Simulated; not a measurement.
# CsGeCl3 (R3m): V_Cs, q = +1, part 2 of 2

How does the lattice of CsGeCl3 (R3m) respond to V_Cs at charge +1, and which states lie at the filling edge? The model is a cell of 40 host atoms with 1 Cs taken out.

Plane-wave PAW DFT, PBEsol; relaxation and single points of a defect supercell at fixed charge in a uniform background.

So far: The structure; Relaxation, PBEsol.

## Step 3: Levels and charges at this geometry

Level of this step: plane-wave PAW DFT, PBEsol; single point of a charged defect supercell on the structure relaxed with PBEsol.

This run also reports how far each state near the gap is spread.

The input, qp1.point/input.yaml:

```yaml
crystal:
  checkpoint: "../qp1.relax.run"
  host: checkpoint
total_charge: 1
basis:
  ecutwfc: 420
  xc_grid: 2
hamiltonian:
  xc: pbesol
kpoints:
  mp_grid: { grid: [1, 1, 1], shift: [0.25, 0.25, 0.25] }
scf:
  occupations: { method: fixed }
  max_iter: 60
output:
  forces: true
  eigenvalues: true
  charged_corrections:
    epsilon: [5.05, 5.05, 4.92]
    static_epsilon: [20.45, 20.45, 16.14]
    defect_position: [0.499202, 0.499202, 0.499202]
  eigenstates: { localisation: true }
  populations: true
  band_densities: [{ bands: [v1, v1] }, { bands: [c1, c1] }]
  write_density: true
  write_potential: true
  volumetric_format: npy
checkpoint:
  read: "../qp1.relax.run"
  write: "../qp1.point.run"
  compress: false
  write_wavefunctions: false
  write_every: 100000
```

Command:

```
$ dft run input.yaml --threads 4 --pin off --max-ram 6594MiB --backend cpu --events-out ev --progress --plain --runs-dir out
```

Numbers of over 12 decimals in the logs are rounded to 6 here.

Log:

```text
[...]
crystal.checkpoint: the structure is that of <dir>, a `relax` run, at its step 5: its result, under pbesol at a charge of 1 e; 39 atoms read, 0 with a starting moment; crystal.structure_sha256 for this input is
[...]
Crystal: 39 atoms, lattice volume = 1181.649 Å³
Basis set: ecut = 420 eV, 23073 PW (Γ), exchange–correlation on 144×144×144 points (8 copies of the dense FFT grid, shifted against one another)
Bands: 210, of which v1, the nominal top of the filled ones, is band 171 counted from 1 (170 counted from 0)
Symmetry: 1 space group operations
[...]
k-points: 1
[...]
Stability of the state it starts from, as read at its close in the unpolarized treatment: not read negative (Ritz values of 1 − χ₀K, real part plus size of imaginary part, from 0.98 to 1.3, by its mixing steps under no symmetry)
[...]
SCF iter   1: F=—  HF=-98641.833363 eV  |F-HF|=—  |Δ(HF+E_count)|=         —  Δρ=1.28e-6  dr2=6.97e-8  ethr=6.45e-11  ⟨swp⟩=3.0  Hψ=518  notcnv=0
[...]
SCF iter   2: F=-98641.833363 eV  HF=-98641.833363 eV  |F-HF|=2.55e-9  |Δ(HF+E_count)|=   1.14e-8  Δρ=7.13e-7  dr2=1.89e-8  ethr=2.04e-11  ⟨swp⟩=7.0  Hψ=1163  notcnv=0
SCF 1 converged in 2 iterations: F = -98641.833363 eV  dr2 = 1.89e-8
[...]
WARN: The input density's exchange-correlation potential varies sharply where the density is thin. Do not read a vacuum level from v_tot or v_xc, or from such a field of the output density. [...]
SCF converged after 2 iterations
Free energy (F): -98641.833363 eV
[...]
Internal energy: -98641.833363 eV  (E = F + TS)
E sigma→0 (E₀):  -98641.833363 eV
Fermi energy:    2.998973 eV
[...]
--- Forces (eV/Å), atoms counted from 1 ---
  atom   1  Ge     0.00041642     0.00133651     0.00639534
  atom   2  Cl    -0.00013922     0.00645505    -0.00638292
  [... 5 atoms left out ...]
  atom   8  Cl     0.00176491    -0.00238083    -0.00043632
  atom   9  Cl    -0.00189401    -0.00324424    -0.00004764
  [... 2 atoms left out ...]
  atom  12  Cl    -0.00131660     0.00328582    -0.00151957
  [... 1 atom left out ...]
  atom  14  Cl    -0.00442659    -0.00070467    -0.00035886
  [... 4 atoms left out ...]
  atom  19  Cl    -0.00535449    -0.00270301    -0.00179494
  [... 2 atoms left out ...]
  atom  22  Cl     0.00225066     0.00412464    -0.00204700
  atom  23  Cl     0.00474923    -0.00111709    -0.00053638
  [... 4 atoms left out ...]
  atom  28  Cl     0.00575619    -0.00284727    -0.00179130
  [... 3 atoms left out ...]
  atom  32  Cl     0.00065368     0.00531159    -0.00042754
  [... 7 atoms left out ...]
  max |Σ_I F_I| component: 2.39e-5 eV/Å
[...]
F Makov-Payne    = n/a  (the rows are of the electrons' constant alone; dft place-levels tells what screens the charge)
[...]
--- Band table (eV) ---
[...]
--- Löwdin populations: 39 sites ---
  site symbol       q [e]
     0     Ge     13.4629
     1     Cl      7.2899
  [... 5 atoms left out ...]
     7     Cl      7.2920
     8     Cl      7.2919
  [... 2 atoms left out ...]
    11     Cl      7.2922
  [... 1 atom left out ...]
    13     Cl      7.2922
  [... 4 atoms left out ...]
    18     Cl      7.2953
  [... 2 atoms left out ...]
    21     Cl      7.2921
    22     Cl      7.2921
  [... 4 atoms left out ...]
    27     Cl      7.2954
  [... 3 atoms left out ...]
    31     Cl      7.2950
  [... 7 atoms left out ...]
  spilling = 0.003683 (of n_electrons = 342.000000)
--- Band densities, each state counted as filled ---
  window                                       electrons  max residual (eV)  cut levels
  bands: [v1, v1]                               2.000000             2.4e-9           0
  bands: [c1, c1]                               2.000000             3.6e-5           0
```

Elapsed: 9.8 s, on 4 threads of Arm Neoverse V2, shared host; peak memory 1.6 GiB.

From eigenstates.tsv, first k-point; energies on the run's zero. The participation number counts the atoms that a state is spread over, of 39; bands count from 0.

| spin | band | energy (eV) | occupation | participation | largest share on | share |
| --- | --- | --- | --- | --- | --- | --- |
| both | 165 | 2.335 | 2.00 | 22.8 | Ge16 | 0.07 |
| both | 166 | 2.336 | 2.00 | 22.9 | Ge26 | 0.09 |
| both | 167 | 2.358 | 2.00 | 21.3 | Ge36 | 0.11 |
| both | 168 | 2.986 | 2.00 | 17.8 | Ge21 | 0.12 |
| both | 169 | 2.986 | 2.00 | 17.9 | Ge6 | 0.10 |
| both | 170 | 2.999 | 2.00 | 16.4 | Ge36 | 0.13 |
| both | 171 | 3.532 | 0.00 | 25.4 | Ge1 | 0.07 |
| both | 172 | 6.487 | 0.00 | 21.0 | Ge36 | 0.08 |
| both | 173 | 6.487 | 0.00 | 21.0 | Ge36 | 0.08 |
| both | 174 | 6.638 | 0.00 | 21.5 | Ge1 | 0.12 |
| both | 175 | 6.849 | 0.00 | 15.0 | Ge16 | 0.10 |

Under PBEsol at one point at (¼, ¼, ¼), the highest filled state is spread over 16 of 39 atoms, and the lowest empty one, 0.53 eV above it, is spread over 25 of 39 atoms.

Valence electrons by atom (Löwdin), nearest atoms first, with the excess over far atoms of the same element, which can also hold differences between inequivalent host sites (the log counts sites from 0):

| atom | distance from the centre (Å) | electrons | excess |
| --- | --- | --- | --- |
| Cl8 | 3.78 | 7.292 | -0.036 |
| Cl12 | 3.79 | 7.292 | -0.036 |
| Cl9 | 3.79 | 7.292 | -0.037 |
| Cl14 | 3.80 | 7.292 | -0.036 |
| Cl22 | 3.80 | 7.292 | -0.036 |
| Cl23 | 3.81 | 7.292 | -0.036 |
| Cl19 | 3.81 | 7.295 | -0.033 |
| Cl32 | 3.81 | 7.295 | -0.033 |

Smooth density of the highest filled band in the ac plane at fractional y = 0.498, through the centre, with atoms of Cl and Cs within 0.45 Å of it.

Ten even steps from '0' (0.00 × 1e-2 Å⁻³) to '9' (2.10 × 1e-2 Å⁻³), each cell a mean:
```
000000000000000000000000000000
000000000000000000000000000000
000000000000000000000000000000
000000000000000000000000000000
000000000000000000000233100000
000000000000000000002666300000
000000111000000000002675200000
000000111000000000001232100000
000000000000000000000000000000
000000000000000000000000000000
000000000000000000000000000000
000000000000000000000000000000
000000000000000000000000000000
000000000000000000000000000000
000000000000000000000000000000
000000000000000000000000000000
000000134100000000000000000000
000000399310000000001200000000
000000265200000000001200000000
000000000000000000000000000000
000000000000000000000000000000
000000000000000000000000000000
000000000000000000000000000000
000000000000000000000000000000
```
Columns run along a (10.6 Å), rows up along c (10.6 Å). Atoms in or near the plane, at fractional coordinates: Cl at (0.24, 0.24), Cs at (0.50, 0.00), Cl at (0.24, 0.75), Cs at (0.00, 0.50), Cl at (0.75, 0.24), Cs at (0.00, 0.00), Cl at (0.75, 0.75).

Smooth density of the lowest empty band in the ac plane at fractional y = 0.498, through the centre, with atoms of Cl and Cs within 0.45 Å of it.

Ten even steps from '0' (0.00 × 1e-2 Å⁻³) to '9' (1.56 × 1e-2 Å⁻³), each cell a mean:
```
000000000000000000000000000000
000000000000000000000000000000
000000000000000000000000000000
000000000000000000000000000000
000000134200000000000123200000
000000267310000000000135300000
000000023200000000000012100000
000000000000000000000000000000
000000000000000000000000000000
000000000000000000000000000000
000000000000000000000000000000
000000000000000000000000000000
000000000000000000000000000000
000000000000000000000000000000
000000000000000000000000000000
000000011000000000000000000000
000000255200000000000134200000
000000389410000000000257410000
000000145300000000000023200000
000000000000000000000000000000
000000000000000000000000000000
000000000000000000000000000000
000000000000000000000000000000
000000000000000000000000000000
```
Columns run along a (10.6 Å), rows up along c (10.6 Å). Atoms in or near the plane, at fractional coordinates: Cl at (0.24, 0.24), Cs at (0.50, 0.00), Cl at (0.24, 0.75), Cs at (0.00, 0.50), Cl at (0.75, 0.24), Cs at (0.00, 0.00), Cl at (0.75, 0.75).

Electrostatic potential energy in the ac plane at fractional y = 0.498, through the centre, with atoms of Cl and Cs within 0.45 Å of it. With pseudopotentials it is smooth inside the atoms' cores, unlike the true potential.

Ten even steps from '_' (-38 eV) to '@' (10 eV), each cell a mean:
```
==--==##%%@@@@@@@@@@@@%%++--====----**%%@@@@@@@@@@@@%%++--==
--==**%%@@@@@@@@@@@@@@%%##++----==**%%@@@@@@@@@@@@@@%%##==--
**##%%@@@@@@@@@@@@@@@@@@%%%%##**##%%@@@@@@@@@@@@@@@@@@%%####
%%@@@@@@@@@@%%%%%%@@@@@@@@@@@@@@@@@@@@@@@@%%%%%%@@@@@@@@@@@@
@@@@@@@@@@##--..::##@@@@@@@@@@@@@@@@@@@@%%==..::++%%@@@@@@@@
@@@@@@@@%%==______--%%@@@@@@@@@@@@@@@@@@**______..##@@@@@@@@
@@@@@@@@@@++..____==%%@@@@@@@@@@@@@@@@@@##..____--%%@@@@@@@@
@@@@@@@@@@%%**==++%%@@@@@@@@@@@@@@@@@@@@@@##++++##@@@@@@@@@@
%%%%@@@@@@@@@@@@@@@@@@@@@@@@@@@@@@@@@@@@@@@@@@@@@@@@@@@@%%%%
++**##%%@@@@@@@@@@@@@@@@@@@@@@@@@@@@@@@@@@@@@@@@@@@@@@%%##++
----++##@@@@@@@@@@@@@@@@@@@@@@@@@@@@@@@@@@@@@@@@@@@@%%**==--
==----**%%@@@@@@@@@@@@@@@@@@@@@@@@@@@@@@@@@@@@@@@@@@%%++--==
==--==##%%@@@@@@@@@@@@@@@@@@@@@@@@@@@@@@@@@@@@@@@@@@%%++--==
--==**%%@@@@@@@@@@@@@@@@@@@@@@@@@@@@@@@@@@@@@@@@@@@@%%##++--
####%%@@@@@@@@@@@@@@@@@@@@@@@@@@@@@@@@@@@@@@@@@@@@@@@@%%%%##
@@@@@@@@@@@@@@%%@@@@@@@@@@@@@@@@@@@@@@@@@@@@%%%%@@@@@@@@@@@@
@@@@@@@@@@##==--==##@@@@@@@@@@@@@@@@@@@@%%++----**@@@@@@@@@@
@@@@@@@@%%==______==%%@@@@@@@@@@@@@@@@@@**..____::##@@@@@@@@
@@@@@@@@%%==______==%%@@@@@@@@@@@@@@@@@@**..____::##@@@@@@@@
@@@@@@@@@@##==--==##@@@@@@@@@@@@@@@@@@@@%%**--==##@@@@@@@@@@
%%%%@@@@@@@@@@%%@@@@@@@@@@%%%%%%%%@@@@@@@@@@%%@@@@@@@@@@@@%%
++**%%%%@@@@@@@@@@@@@@@@%%##++++**##%%@@@@@@@@@@@@@@@@%%##**
----++##@@@@@@@@@@@@@@%%**==------++##%%@@@@@@@@@@@@%%**==--
==--==**%%@@@@@@@@@@@@%%++--======--**%%@@@@@@@@@@@@%%++--==
```
Columns run along a (10.6 Å; values clipped at the 3rd and 97th percentile), rows up along c (10.6 Å). Atoms in or near the plane, at fractional coordinates: Cl at (0.24, 0.24), Cs at (0.50, 0.00), Cl at (0.24, 0.75), Cs at (0.00, 0.50), Cl at (0.75, 0.24), Cs at (0.00, 0.00), Cl at (0.75, 0.75).

From the caveats of place-levels on the PBEsol run of this state at one point at (¼, ¼, ¼), each cut to its opening words:

- charge +1: how wide its charge is, is not read beside other atoms or cores, and a band state would take no correction
- charge +1: a band-filling correction moves a carrier to the host's band edge, which changes its energy by -1.862 eV

## Step 4: Outcome

- charge: +1
- total moment: none, the run has no spin polarisation
- energy gained in the first finished relaxation of this state as set up: 0.45 eV, from the randomly displaced start
- largest displacement from the ideal sites: 0.13 Å
- atoms nearest to the centre: Cl 3.78, Cl 3.79, Cl 3.79, Cl 3.80, Cl 3.80, Cl 3.81, Cl 3.81, Cl 3.81, Cl 3.81, Cl 3.85, Cl 3.85, Cl 3.86 Å
- highest filled state at the first k-point: spread over 16 of 39 atoms
- lowest empty state at the first k-point: 0.53 eV above it, spread over 25 of 39 atoms

**Reading.** At charge +1 the cell relaxes by 0.45 eV from its start (a figure that depends in part on that start) in its first finished relaxation; after the last one (PBEsol) atoms stand up to 0.13 Å from the ideal sites; at the first k-point the highest filled state is spread over 16 of 39 atoms and the lowest empty one lies 0.53 eV above it. place-levels (PBEsol) holds charge +1 at 0 μB (lowest) and 2 μB (0.38 eV over the lowest), and puts (+1/0) at 0.00 eV (with band filling) (no change of the lowest state) above the valence top, with a gap of 1.20 eV. The energy fell by 0.453 eV from the randomly displaced start; against the sites as typed, Ge1 ends farthest off, by 0.13 Å, once the mean shift is taken out. Under PBEsol at one point at (¼, ¼, ¼), the place-levels run that reads this state adds a band-filling term of -1.86 eV, which it does where it finds carriers beyond a band edge of the host. Keep in mind: one k-point off the zone centre stands for the whole zone; PBEsol makes the gap too small and tends to spread out bound carriers; spin–orbit coupling, which can matter with heavy atoms, is left out.

[Logs are printed without paths, hosts, clocks, repeated set-up lines and the standing remarks that a program may print on its own settings, such as how far it seeks lower states.]

[Hosts, paths, dates, database ids (printed as entryN), source tags and the programs' standing remarks are cut or masked in the printed files.]

[A defect's name tells the site on which it was built; relaxed atoms can leave that site.]

[For some hosts the program warned that the k-mesh of the response run may be too coarse for force constants and the static dielectric constant; such warnings are not shown here.]
